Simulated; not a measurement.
# From HSE06 to G0W0: GeSb2Te4 (R3m)

How far does one-shot GW move the HSE06 gap of GeSb2Te4 (R3m)?

Main program and level: unnamed code; HSE06, then G0W0 on it, plane waves, PAW.

### Step 1. The starting structure

The structure is trigonal, space group R3m (No. 160). Conventional cell: a = 4.309 Å, b = 4.309 Å, c = 41.691 Å, α = 90.00°, β = 90.00°, γ = 120.00°. Nearest to Ge lie 6 Te at 2.86 to 3.32 Å. Nearest to Sb lie 6 Te at 3.02 to 3.21 Å. Sb has 6 Te at 3.03 to 3.16 Å nearest. Nearest to Te lie 3 Ge at 2.86 Å. Te has 3 Sb at 3.02 Å nearest. Te has 6 Sb at 3.16 to 3.21 Å nearest. Farther neighbours and most contacts between anions are not listed.

The cell and positions are those that the Materials Project relaxed with its own functionals (PBE, PBE+U or r2SCAN), kept fixed. Spin-orbit coupling is left out unless a step names it.

The logs state that the PAW files were generated under PBE.

### Step 2. HSE06 levels on the mesh and at listed points

HSE06 mixes in a quarter of exact exchange at short range.

This step: DFT, HSE06, plane waves, PAW; PAW set soft_1.

The input, input.yaml:

```yaml
crystal:
  lattice:
    - [2.1547300807, 1.2440339921, 13.8970814052]
    - [-2.1547300807, 1.2440339921, 13.8970814052]
    - [0.0, -2.4880679842, 13.8970814052]
  atoms:
    - { symbol: Ge, position: [0.570457, 0.570457, 0.570457] }
    - { symbol: Sb, position: [0.426528, 0.426528, 0.426528] }
    - { symbol: Sb, position: [0.997988, 0.997988, 0.997988] }
    - { symbol: Te, position: [0.86977, 0.86977, 0.86977] }
    - { symbol: Te, position: [0.134165, 0.134165, 0.134165] }
    - { symbol: Te, position: [0.71137, 0.71137, 0.71137] }
    - { symbol: Te, position: [0.289721, 0.289721, 0.289721] }
kpoints:
  mp_grid: { grid: [4, 4, 4] }
  band_path:
    path:
      - [0.0, 0.0, 0.0]
      - [0.5, 0.5, 0.5]
      - [0.82799106, 0.17200894, 0.5]
      - [0.5, -0.17200894, 0.17200894]
      - [0.5, 0.0, 0.0]
      - [0.33600447, -0.33600447, 0.0]
      - [0.66399553, 0.0, 0.33600447]
      - [0.5, 0.0, 0.5]
      - [0.1, 0.0, 0.0]
      - [0.532799106, 0.467200894, 0.5]
      - [0.033600447, -0.033600447, 0.0]
    npoints: 1
hamiltonian:
  xc: hse06
  pseudopotentials: { kind: paw, paw: { folder: soft_1 } }
scf:
  occupations: { method: fixed }
  n_extra_bands: 6
output:
  eigenvalues: true
```

The run is started by

```
$ dft run input.yaml --threads 2 --pin off --max-ram 73728MiB --backend cuda --events-out ev --progress --plain --runs-dir out --devices 1 --max-vram 13GiB
```

Numbers of over 12 decimals in the logs are rounded to 6 here.

What it wrote:

```text
basis.fft_grid_basis auto: the FFT boxes are laid along the combinations [[1, 0, -1], [0, 1, -1], [0, 0, 1]] of the cell's own vectors, 4.309, 4.309 and 14.118 Å long. The dense box has 30×30×96 points. Along the cell's own vectors, as sized, it would have 96×96×96, 10.24 times as many. Of the 6 symmetry operations that the crystal satisfies within crystal.symmetry.tolerance (time reversal apart; of a slab, those tha [...]
scf.n_extra_bands = 6 over 54 filled bands (N_el = 108.0): the run solves 60 bands
GPUs: using 1 of 1 available (devices: 1).
Engine: dft, x86_64-unknown-linux-gnu
Pseudopotentials: kind: paw
Pseudopotential: Ge, paw, valence charge 14, recommended cutoff 420 eV (normal), soft_1/Ge.paw
Pseudopotential: Sb, paw, valence charge 15, recommended cutoff 420 eV (normal), soft_1/Sb.paw
Pseudopotential: Te, paw, valence charge 16, recommended cutoff 420 eV (normal), soft_1/Te.paw
Functional definition: HSE06
  parameter a = 0.25
  parameter omega = 0.11/bohr
  exchange = pbe_x - a*pbe_x_sr(omega) + a*exact_x_sr(omega)
  correlation = pbe_c
davidson cushion auto → on  (no smearing: the cushion is to keep the highest requested band from converging to the state above it; pin scf.eigensolver.cushion to override)
device memory: the entry about to start is reckoned to put 2.8 GiB on a device that reports 48.8 GiB free (of which the cap on the GPU budget leaves the run 13.0 GiB)
GPU FFT provider: cuFFT
GPU libraries: cuBLAS 13.8.2, cuFFT 12.4.0, cuSOLVER 12.3.4
Crystal: 7 atoms, lattice volume = 223.512 Å³
Basis set: ecut = 420 eV, 4337 PW (Γ), FFT grids on a1−a3, a2−a3, a3
Bands: 60, of which v1, the nominal top of the filled ones, is band 54 counted from 1 (53 counted from 0)
Symmetry: 6 space group operations
Space group: R3m (ITA 160), of the structure as read, at distance tolerance 6.1e-5 Å
k-points: 13 of 64 (time reversal used)
Non-local potential: Ge, projectors of the file, l = 0: 2, l = 1: 2, l = 2: 3, l = 3: 1
Non-local potential: Sb, projectors of the file, l = 0: 2, l = 1: 2, l = 2: 2, l = 3: 1
Non-local potential: Te, projectors of the file, l = 0: 2, l = 1: 2, l = 2: 2, l = 3: 1
PAW form: soft (Blöchl's): semilocal exchange-correlation on the pseudo side does not see the compensation charge
PAW frozen core: Ge, regenerated for the run's functional, and the local potential with it (the file was generated under x = pbe(κ = 0.804, μ = 0.219515), c = pbe(β = 0.066725))
PAW frozen core: Sb, regenerated for the run's functional, and the local potential with it (the file was generated under x = pbe(κ = 0.804, μ = 0.219515), c = pbe(β = 0.066725))
PAW frozen core: Te, regenerated for the run's functional, and the local potential with it (the file was generated under x = pbe(κ = 0.804, μ = 0.219515), c = pbe(β = 0.066725))
PAW one-centre angular grid: Ge, 590 points (default); XC on 64 Gauss nodes
PAW one-centre angular grid: Sb, 590 points (default); XC on 64 Gauss nodes
PAW one-centre angular grid: Te, 590 points (default); XC on 64 Gauss nodes
Initial density: superposition of atomic densities (chi_scale 0.1, normalization cell, long waves kept (reshape's long-wave potential 0.10 eV rms))
Initial wavefunctions: pseudopotential atomic-orbital guess
GPU buffer pool allocated for 86400 grid points (all kernels)
GPU transforms: local potential and band sums: pruned to the plane-wave sphere, on 30×30×96
Functional: x = pbe(κ = 0.804, μ = 0.219515), c = pbe(β = 0.066725), warm-up for x = pbe(κ = 0.804, μ = 0.219515) + 0.25 (exact − pbe) at short range (hse, ω = 0.207870 Å⁻¹), c = pbe(β = 0.066725); HSE06 as pw.x's `hse` composes it (authors' and Libxc's form: `xc: wpbeh`)
SCF iter   1: F=—  HF=-45185.104211 eV  |F-HF|=—  |Δ(HF+E_count)|=         —  Δρ=1.47e-2  dr2=1.90e0  ethr=1.00e-1  ⟨swp⟩=4.3  Hψ=2047  notcnv=0
preconditioner: auto → none  [insulator: Δε(μ)=0.442 eV  Ē_g=7.225 eV  n_scr=58 (ndim 8)  ℏωp=15.3 eV  f_vac=0.008]
SCF iter   2: F=—  HF=-45188.182310 eV  |F-HF|=—  |Δ(HF+E_count)|=    3.08e0  Δρ=3.03e-2  dr2=5.50e1  ethr=1.76e-3  ⟨swp⟩=6.3  Hψ=2323  notcnv=0  defer=4
SCF iter   3: F=—  HF=-45185.413558 eV  |F-HF|=—  |Δ(HF+E_count)|=    2.77e0  Δρ=1.00e-2  dr2=3.33e0  ethr=1.76e-3  ⟨swp⟩=4.3  Hψ=2014  notcnv=0
SCF iter   4: F=—  HF=-45185.189758 eV  |F-HF|=—  |Δ(HF+E_count)|=   2.24e-1  Δρ=5.76e-3  dr2=2.52e-1  ethr=1.76e-3  ⟨swp⟩=2.8  Hψ=1746  notcnv=0
SCF iter   5: F=—  HF=-45185.163240 eV  |F-HF|=—  |Δ(HF+E_count)|=   2.65e-2  Δρ=1.96e-3  dr2=3.71e-2  ethr=2.34e-4  ⟨swp⟩=3.1  Hψ=1805  notcnv=0
SCF iter   6: F=—  HF=-45185.170957 eV  |F-HF|=—  |Δ(HF+E_count)|=   7.72e-3  Δρ=1.75e-3  dr2=1.35e-1  ethr=3.44e-5  ⟨swp⟩=3.8  Hψ=1875  notcnv=0  recentre
SCF iter   7: F=—  HF=-45185.161601 eV  |F-HF|=—  |Δ(HF+E_count)|=   9.36e-3  Δρ=9.83e-4  dr2=5.07e-3  ethr=3.44e-5  ⟨swp⟩=3.7  Hψ=1786  notcnv=0
SCF iter   8: F=—  HF=-45185.161328 eV  |F-HF|=—  |Δ(HF+E_count)|=   2.74e-4  Δρ=3.23e-4  dr2=6.43e-4  ethr=4.70e-6  ⟨swp⟩=3.0  Hψ=1832  notcnv=0
SCF iter   9: F=—  HF=-45185.161303 eV  |F-HF|=—  |Δ(HF+E_count)|=   2.42e-5  Δρ=1.80e-4  dr2=7.20e-5  ethr=5.96e-7  ⟨swp⟩=3.1  Hψ=1803  notcnv=0
SCF iter  10: F=—  HF=-45185.161308 eV  |F-HF|=—  |Δ(HF+E_count)|=   4.82e-6  Δρ=9.14e-5  dr2=7.04e-5  ethr=6.67e-8  ⟨swp⟩=4.0  Hψ=2324  notcnv=0
[...]
SCF 1 stopped early in 11 iterations: F = -45185.161292 eV  dr2 = 5.80e-6
  greatest PAW one-centre occupation: 0.998 electrons in one spin orbital (limit 2), on the Ge atom at site 0 (counted from 0), in its partial waves of l = 2
device memory: the entry about to start is reckoned to put 3.7 GiB (of the 3.8 GiB reckoned in all, the device holds 0.1 GiB already) on a device that reports 47.7 GiB free (of which the cap on the GPU budget leaves the run 12.9 GiB)
GPU FFT provider: cuFFT
GPU libraries: cuBLAS 13.8.2, cuFFT 12.4.0, cuSOLVER 12.3.4
Initial density: handed on by an earlier stage of this run
Initial wavefunctions: those handed on with the density
GPU buffer pool allocated for 86400 grid points (all kernels)
GPU transforms: local potential and band sums: pruned to the plane-wave sphere, on 30×30×96
Functional: x = pbe(κ = 0.804, μ = 0.219515) + 0.25 (exact − pbe) at short range (hse, ω = 0.207870 Å⁻¹), c = pbe(β = 0.066725); HSE06 as pw.x's `hse` composes it (authors' and Libxc's form: `xc: wpbeh`)
Exchange kernel: α = 0.2500, screened, ω = 0.2079 Å⁻¹, Wigner–Seitz truncation, v(0) = 1040.7563 eV·Å³, q-mesh 4×4×4, nearest image of the exchange supercell L = 17.24 Å, pair-density grid 25×25×96, without the augmentation charges, whose exchange is taken in its separable form by FFT convolution over the k-point mesh (the finest that the files' search goes to), smooth part of the exact exchange by density-matrix convolution in up to 8.43 GiB of GPU memory as planned if the GPU has room (build and FFT work areas not counted)
Frozen-core exchange: fock
[...]
preconditioner: auto → none  [insulator: Δε(μ)=0.475 eV  Ē_g=8.174 eV  n_scr=58 (ndim 8)  ℏωp=15.3 eV  f_vac=0.017]
[...]
SCF iter   5: F=—  HF=-45211.807977 eV  |F-HF|=—  |Δ(HF+E_count)|=   4.60e-4  Δρ=2.01e-4  dr2=3.19e-4  ethr=5.37e-8  ⟨swp⟩=5.0  Hψ=2829  notcnv=0
SCF iter   6: F=—  HF=-45211.809098 eV  |F-HF|=—  |Δ(HF+E_count)|=   1.12e-3  Δρ=2.20e-4  dr2=3.58e-4  ethr=5.37e-8  ⟨swp⟩=4.9  Hψ=2518  notcnv=0
SCF iter   7: F=—  HF=-45211.809021 eV  |F-HF|=—  |Δ(HF+E_count)|=   7.70e-5  Δρ=5.20e-5  dr2=2.75e-5  ethr=5.37e-8  ⟨swp⟩=4.0  Hψ=2188  notcnv=0
SCF iter   8: F=-45211.809018 eV  HF=-45211.809018 eV  |F-HF|=3.11e-7  |Δ(HF+E_count)|=   2.67e-6  Δρ=1.99e-5  dr2=1.13e-5  ethr=1.57e-8  ⟨swp⟩=3.0  Hψ=1760  notcnv=0
SCF 2 stopped early in 8 iterations: F = -45211.809018 eV  dr2 = 1.13e-5
hybrid outer 1: dexx = +2.619e-2 eV, tail = 1.72e-4 eV
GPU FFT provider: cuFFT
GPU libraries: cuBLAS 13.8.2, cuFFT 12.4.0, cuSOLVER 12.3.4
GPU buffer pool allocated for 86400 grid points (all kernels)
GPU transforms: local potential and band sums: pruned to the plane-wave sphere, on 30×30×96
Exchange kernel: α = 0.2500, screened, ω = 0.2079 Å⁻¹, Wigner–Seitz truncation, v(0) = 1040.7563 eV·Å³, q-mesh 4×4×4, nearest image of the exchange supercell L = 17.24 Å, pair-density grid 25×25×96, without the augmentation charges, whose exchange is taken in its separable form by FFT convolution over the k-point mesh (the finest that the files' search goes to), smooth part of the exact exchange by density-matrix convolution in up to 8.43 GiB of GPU memory as planned if the GPU has room (build and FFT work areas not counted)
Frozen-core exchange: fock
SCF iter   1: F=—  HF=-45211.808103 eV  |F-HF|=—  |Δ(HF+E_count)|=         —  Δρ=3.73e-5  dr2=5.08e-6  ethr=7.95e-7  ⟨swp⟩=3.1  Hψ=1786  notcnv=0
preconditioner: auto → none  [insulator: Δε(μ)=0.456 eV  Ē_g=8.165 eV  n_scr=58 (ndim 8)  ℏωp=15.3 eV  f_vac=0.016]
SCF iter   2: F=—  HF=-45211.808109 eV  |F-HF|=—  |Δ(HF+E_count)|=   6.38e-6  Δρ=2.84e-5  dr2=1.52e-5  ethr=4.06e-9  ⟨swp⟩=4.7  Hψ=2694  notcnv=0
SCF iter   3: F=—  HF=-45211.808112 eV  |F-HF|=—  |Δ(HF+E_count)|=   2.70e-6  Δρ=3.25e-5  dr2=4.55e-5  ethr=4.06e-9  ⟨swp⟩=4.0  Hψ=2114  notcnv=0  recentre
iter 4 solved again at ethr=1.28e-10 eV; its pass at ethr=4.06e-9 eV (dr2=1.39e-7 eV) is discarded
SCF iter   4: F=—  HF=-45211.808107 eV  |F-HF|=—  |Δ(HF+E_count)|=   4.42e-6  Δρ=1.02e-5  dr2=1.76e-7  ethr=1.28e-10  ⟨swp⟩=3.0  Hψ=3754  notcnv=0
SCF iter   5: F=-45211.808107 eV  HF=-45211.808107 eV  |F-HF|=8.08e-9  |Δ(HF+E_count)|=   1.59e-9  Δρ=1.72e-6  dr2=4.36e-8  ethr=1.28e-10  ⟨swp⟩=3.0  Hψ=1736  notcnv=0
SCF 3 converged in 5 iterations: F = -45211.808107 eV  dr2 = 4.36e-8
hybrid outer 2: dexx = +3.832e-6 eV, tail = 1.66e-7 eV, Δε = 2.21e-3 eV (about 1.05e-4 eV left of the loop's levels)
device memory: the entry about to start is reckoned to put 1.5 GiB on a device that reports 47.1 GiB free (of which the cap on the GPU budget leaves the run 13.0 GiB)
NSCF: frozen V_eff on 11 k-points
hybrid SCF converged: 2 outer / 13 inner (+11 warm-up), last move |dexx| = 3.83e-6 eV, tail = 1.66e-7 eV
Stability not checked: this state was not tested for a lower state beside it, because the functional holds exact exchange (a hybrid, or Hartree-Fock), whose exchange loop this test does not read (fock_operator; see scf.lower_state_search)
Free energy (F): -45211.808108 eV
Frozen-core exchange: fock
Harris-Foulkes:  -45211.808108 eV  (|F-HF|=8.08e-9)
Internal energy: -45211.808108 eV  (E = F + TS)
E sigma→0 (E₀):  -45211.808108 eV
Fermi energy:    8.753593 eV
--- Per-component energies (eV) ---
  E_band       = -1803.236669
  E_kinetic    = 1094.033198
  E_local      = -12130.793034  (includes V_loc(G=0)·N_el)
  E_nonlocal   = 1238.624255
  E_hartree    = 5722.696308
  E_xc         = -612.061775
  E_vxc        = -525.660980  (∫ρ·V_xc dr)
  E_exx        = -314.907515  (= α·E_x^exact, valence–valence)
  E_paw        = -29629.014903  (= ΣΔE_a)
  E_vpaw       = -2295.015088  (= ΣTr[D̂ρ^β])
  E_aug_tail   = 0.000653  (compensation charges beyond the density's cutoff)
  E_ewald      = -10579.347766
  E_core_change = -1.037528  (= ΣΔE_core)
  E_smearing   = -0.000000  (= −TS)
  E_closure    = -0.000000  (closes the sum)
  Σ components = -45211.808108   (vs F -45211.808108, Δ=0.00e0)
--- Band table (eV; the first three rows and the last of 13) ---
  k-point 0: bands = [... 50 lower, 7.0951, 7.0951, 7.7040, 8.6096, 9.3144, 9.3144, 9.3331, 10.2585, ... 2 higher]
  k-point 1: bands = [... 50 lower, 6.7438, 7.0844, 7.7403, 8.0291, 9.8408, 9.8625, 10.3060, 10.9312, ... 2 higher]
  k-point 2: bands = [... 50 lower, 6.6500, 6.7785, 7.1547, 7.5149, 9.6271, 9.8684, 10.0866, 10.8806, ... 2 higher]
  k-point 12: bands = [... 50 lower, 7.2097, 7.2097, 7.3835, 8.7536, 9.2093, 9.2093, 9.2213, 10.4100, ... 2 higher]
```

The job ended after 88 s (1 × NVIDIA H100 80GB HBM3 (shared by 6 runs) with 2 threads of AMD EPYC 7R13 (Zen 3), shared host; peak memory 2.2 GiB).

This step gave:

```
gap                     : 0.3897 eV
valence top at          : T
conduction bottom at    : k = (0.533, 0.467, 0.500)
least direct gap        : 0.4557 eV
exact-exchange fraction : 0.25
```

Over mesh and listed points the gap is 0.390 eV, from k = (0.500, 0.500, 0.500) to k = (0.533, 0.467, 0.500). The least direct gap found is 0.456 eV, at k = (0.500, 0.500, 0.500). On the 4×4×4 mesh alone the same run gives 0.456 eV, so that mesh misses an edge of HSE06: 0.456 − 0.390 = +0.066 eV. The program's warnings for this run: metallic iterate.

(Part 1 of 2 ends here.)

[Paths, hosts, dates, memory and timing lines, banners, echoed tables and standing remarks are left out of the program output.]

[Logs are printed without paths, hosts, clocks, repeated set-up lines and the standing remarks that a program may print on its own settings, such as how far it seeks lower states.]

[Runs of the session that timed out or met a known fault of the program may be left out.]

[Cells called generated may have been cut or substituted from an entry of the Crystallography Open Database or the Materials Project.]

[Hosts, paths, dates, database ids (printed as entryN), source tags and the programs' standing remarks are cut or masked in the printed files.]

[Where an RPA ε∞ is given, it is that of the G0W0 mesh and is not shown converged in it. Names of k-points follow the symmetry that the program found, which can be lower than the space group named. Band edges on a path are those of the sampled points; other points can move an edge, and change direct to indirect where valleys lie close.]

[Hybrid gaps are those of their k-mesh and are not shown converged in it.]
